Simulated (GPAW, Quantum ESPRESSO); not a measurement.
# YOF (R-3m): the O K absorption edge, part 2 of 2

What does one-electron theory with a core hole give for the O K edge of YOF (R-3m)?

GPAW 26.7.0; X-ray absorption from dipole matrix elements to empty bands, plane-wave PAW LDA.

So far. Step 2 (The field without a hole): The mesh shows a gap of 4.86 eV, so the hole is first treated in a charged cell, without the excited electron. Step 3 (Spectrum without a core hole, O atom 5): Main maxima below 24 eV (height): 0.7 eV (1.03), 2.1 eV (1.25), 5.0 eV (2.69), 8.9 eV (1.00), 11.2 eV (1.15) and 19.6 eV (0.87). A K edge sees empty p states; the first features are O p mixed into the empty d states of the Y neighbours, and the broad ones above probably into the cations' higher empty bands.

### Step 5. Spectrum with FCH, O atom 5 (continued)

The O K spectrum, O atom 5, full core hole (charged cell) (energy from the lowest empty level; intensity scaled to a mean of 1 over the first 20 eV; polarised curves are means over the symmetry-equivalent atoms):

```tsv
E (eV)	isotropic	ε ⊥ c	ε ∥ c
-2.0	0.00	0.00	0.00
-1.5	0.00	0.00	0.00
-1.0	0.00	0.01	0.00
-0.5	0.09	0.12	0.03
0.0	0.62	0.77	0.32
0.5	1.41	1.53	1.17
1.0	1.41	1.15	1.93
1.5	1.20	0.61	2.37
2.0	1.19	0.73	2.11
2.5	1.03	1.01	1.06
3.0	0.92	0.97	0.83
3.5	1.49	1.48	1.51
4.0	2.56	2.71	2.25
4.5	2.63	3.09	1.72
5.0	1.91	2.38	0.97
5.5	1.02	1.16	0.72
6.0	0.53	0.44	0.71
6.5	0.41	0.28	0.68
7.0	0.45	0.40	0.56
7.5	0.64	0.71	0.49
8.0	0.89	1.07	0.54
8.5	1.03	1.20	0.69
9.0	1.00	1.08	0.85
9.5	0.96	0.95	0.98
10.0	0.99	0.95	1.06
10.5	1.06	1.02	1.12
11.0	1.08	1.06	1.13
11.5	1.03	1.01	1.06
12.0	0.92	0.89	0.98
12.5	0.85	0.79	0.97
13.0	0.83	0.74	1.00
13.5	0.82	0.75	0.97
14.0	0.80	0.77	0.86
14.5	0.76	0.76	0.75
15.0	0.71	0.73	0.68
15.5	0.68	0.69	0.67
16.0	0.66	0.66	0.67
16.5	0.65	0.65	0.65
17.0	0.66	0.68	0.62
17.5	0.69	0.73	0.60
18.0	0.74	0.80	0.63
18.5	0.80	0.85	0.70
19.0	0.85	0.87	0.80
19.5	0.87	0.85	0.90
20.0	0.84	0.79	0.96
20.5	0.78	0.70	0.95
21.0	0.70	0.60	0.89
21.5	0.62	0.53	0.81
22.0	0.57	0.48	0.73
22.5	0.54	0.47	0.68
23.0	0.53	0.48	0.65
23.5	0.54	0.49	0.63
24.0	0.55	0.51	0.61
24.5	0.56	0.54	0.58
25.0	0.58	0.58	0.57
25.5	0.61	0.64	0.56
26.0	0.66	0.71	0.56
26.5	0.73	0.81	0.59
27.0	0.81	0.90	0.64
27.5	0.89	0.98	0.70
28.0	0.94	1.03	0.76
28.5	0.97	1.05	0.80
29.0	0.96	1.04	0.82
29.5	0.94	1.01	0.82
30.0	0.92	0.98	0.81
30.5	0.91	0.97	0.80
31.0	0.92	0.97	0.80
31.5	0.93	0.99	0.81
32.0	0.95	1.00	0.84
```

Main maxima below 24 eV (height): 0.7 eV (1.53), 4.3 eV (2.76), 8.6 eV (1.03), 10.9 eV (1.08) and 19.5 eV (0.87). 

The hole costs E(hole) − E(ground) = 526.26 eV, and the lowest empty level of the hole cell on the spectrum's mesh lies at 9.26 eV, which puts the zero at 535.52 eV. One term is added: -8.83 eV, since the hole is spin-paired here and a spin-polarised one costs that much less in the free atom (computed apart). The photon energy is then 526.69 eV. The functional and the charged cell's background leave an error in such absolute values: in the free atom LDA prices this hole 4.1 eV below PBE (computed apart), and PBE is itself good to a few eV.

### Step 6. Excitation energy, O atom 5

With the excited electron kept in the cell the system stays neutral, and the energy difference is an excitation energy by itself. In a small cell that electron takes up a good share of the lowest empty band, or all of one, which shifts the value from the true onset.

Changed against the first core-hole run: core hole to XCH, with the smearing that suits a partly filled band.

The input, scf.py:

```python
import numpy as np
from ase import Atoms
from ase.parallel import parprint, paropen
from gpaw import GPAW, PW, FermiDirac, Mixer, MixerDif, setup_paths
from gpaw.test import gen
setup_paths.insert(0, '.')
gen('O', name='fch1s', xcname='LDA', corehole=(1, 0, 1), write_xml=True)
from gpaw.mpi import world
world.barrier()

atoms = Atoms('Y6F6O6',
    cell=[[-5.6955, -3.28829846, 0],
     [5.6955, -3.28829846, 0],
     [1.8985, 1.09609949, 6.29666667]],
    scaled_positions=[[0.7588, 0, 0.2764],
     [0.42546667, 0.33333333, 0.2764],
     [0.09213333, 0.66666667, 0.2764],
     [0.2412, 0, 0.7236],
     [0.90786667, 0.33333333, 0.7236],
     [0.57453333, 0.66666667, 0.7236],
     [0.628, 0, 0.884],
     [0.29466667, 0.33333333, 0.884],
     [0.96133333, 0.66666667, 0.884],
     [0.372, 0, 0.116],
     [0.03866667, 0.33333333, 0.116],
     [0.70533333, 0.66666667, 0.116],
     [0.883, 0, 0.649],
     [0.54966667, 0.33333333, 0.649],
     [0.21633333, 0.66666667, 0.649],
     [0.117, 0, 0.351],
     [0.78366667, 0.33333333, 0.351],
     [0.45033333, 0.66666667, 0.351]],
    pbc=True)
atoms.calc = calc = GPAW(legacy_gpaw=True, mode=PW(500, force_complex_dtype=True), xc='LDA', setups={12: 'fch1s'},
    kpts={'size': (3, 3, 3), 'gamma': True}, occupations=FermiDirac(0.04),
    charge=-1, mixer=Mixer(0.1, 5, 50), maxiter=150,
    convergence={'density': 0.0001, 'eigenstates': 1e-6}, txt='scf.txt')
energy = atoms.get_potential_energy() + calc.get_reference_energy()
ef = calc.get_fermi_level()
out = dict(energy=energy, fermi=ef, forces=atoms.get_forces().tolist())
parprint(f'all-electron energy {energy:.4f} eV, Fermi level {ef:.4f} eV')
ev = np.array([[calc.get_eigenvalues(k, s) for k in range(len(calc.get_ibz_k_points()))] for s in range(calc.get_number_of_spins())])
out['homo'], out['lumo'], out['counts'] = ev[ev < ef].max(), ev[ev > ef].min(), sorted(set((ev < ef).sum((0, 2)).tolist()))
out['filled'] = (ev[:, 0] < ef).sum(1).tolist()
import json
with paropen('out.json', 'w') as f:
    json.dump(out, f)
```

Launch:

```
OMP_NUM_THREADS=1 mpirun -n 4 gpaw python scf.py
```

The total-energy difference is 535.74 eV. With the free-atom term of -8.83 eV for this edge, the photon energy is 526.90 eV.

### Step 7. What the core hole does

Both curves are counted from their own zero, so only the shift of weight within the empty states shows.

```tsv
E (eV)	no hole	FCH
-2.0	0.00	0.00
-1.0	0.00	0.00
0.0	0.46	0.62
1.0	0.98	1.41
2.0	1.25	1.19
3.0	0.80	0.92
4.0	1.30	2.56
5.0	2.69	1.91
6.0	1.39	0.53
7.0	0.47	0.45
8.0	0.82	0.89
9.0	1.00	1.00
10.0	0.95	0.99
11.0	1.14	1.08
12.0	1.01	0.92
13.0	0.88	0.83
14.0	0.88	0.80
15.0	0.78	0.71
16.0	0.68	0.66
17.0	0.64	0.66
18.0	0.71	0.74
19.0	0.84	0.85
20.0	0.85	0.84
21.0	0.71	0.70
22.0	0.56	0.57
23.0	0.49	0.53
24.0	0.48	0.55
25.0	0.47	0.58
26.0	0.50	0.66
27.0	0.59	0.81
28.0	0.70	0.94
29.0	0.76	0.96
30.0	0.76	0.92
31.0	0.77	0.92
32.0	0.82	0.95
```

With each curve scaled to its own mean, the area from −2 to 6 eV with the hole is 8.9 against 8.3, and the centre of weight from −1 to 20 eV moves by -0.3 eV (first and strongest maxima below 20 eV: 0.7 eV (1.03), 2.1 eV (1.25), 5.0 eV (2.69) and 11.2 eV (1.15) without the hole, 0.7 eV (1.53), 4.3 eV (2.76) and 10.9 eV (1.08) with it), while the pattern of peaks shifts by -0.6 eV; the shape changes all the same, by 34 % r.m.s.

### Step 8. Runs not followed above

These runs aren't followed: redraws of a spectrum that repeat one shown, runs with a planted fault or a state judged unsound, or a program's part that gave no sound spectrum.

| program | step | status | elapsed |
| --- | --- | --- | --- |
| Quantum ESPRESSO | ground state | crashed | 53 s |

### Step 9. Outcome

```json
{"absorber and edge": "O K, atom 5 of the ground-state input (counted from 1)", "surroundings": "3 Y at 2.24 Å and 1 Y at 2.35 Å (distorted tetrahedral, site symmetry 3m)", "highest intensity below 16 eV": "4.3 eV above the zero, height 2.76", "photon energy of the zero, with the added terms": "526.7 eV (raw 535.5 eV; LDA puts this hole about 4 eV below PBE, itself good to a few eV)"}
```

**Reading.** The O K edge of atom 5, with 3 Y at 2.24 Å and 1 Y at 2.35 Å (distorted tetrahedral, site symmetry 3m), has its highest intensity of the first 16 eV at 4.3 eV above the zero, near 531 eV in photon energy (LDA puts this hole about 4 eV below PBE, itself good to a few eV), 2.8 times the mean level of the first 20 eV (Gaussian full width 0.9 eV up to 4 eV, rising linearly to 3.5 eV at 25 eV). With each curve scaled to its own mean, the area from −2 to 6 eV with the hole is 8.9 against 8.3, and the centre of weight from −1 to 20 eV moves by -0.3 eV (first and strongest maxima below 20 eV: 0.7 eV (1.03), 2.1 eV (1.25), 5.0 eV (2.69) and 11.2 eV (1.15) without the hole, 0.7 eV (1.53), 4.3 eV (2.76) and 10.9 eV (1.08) with it), while the pattern of peaks shifts by -0.6 eV; the shape changes all the same, by 34 % r.m.s. The neutral-cell energy lies +0.2 eV from the charged-cell zero, a gap made of the charged-cell error and of where the added electron settles. At the O K edge of atom 5 polarisation matters most near 1.7 eV, where the curves differ by 1.9 on this scale. The same cell was also set up in Quantum ESPRESSO; that part failed, was judged unsound or used a data set known to give false states; its runs are listed without their results. The mesh is coarse (0.33 Å⁻¹ between points), so small maxima may be mesh ripples. Lifetime broadening is put in by hand, and intensities beyond about 20 eV depend on it and on the partial waves; weight that the partial waves miss at high energy is lost. The structure is a published determination, not relaxed.

[Logs are printed without paths, hosts, clocks, repeated set-up lines and the standing remarks that a program may print on its own settings, such as how far it seeks lower states.]

[Hosts, paths, dates, database ids (printed as entryN), source tags and the programs' standing remarks are cut or masked in the printed files.]

[Lists of maxima count a maximum above −3 eV only where it reaches 4 % of the highest in the window and stands out from its surroundings by 2 % of it (1.5 % where it reaches 55 %); shoulders and weaker maxima are passed over, and of the rest the first, up to two pre-edge ones and the few strongest are named.]

[This study's Quantum ESPRESSO runs used version 7.5.]
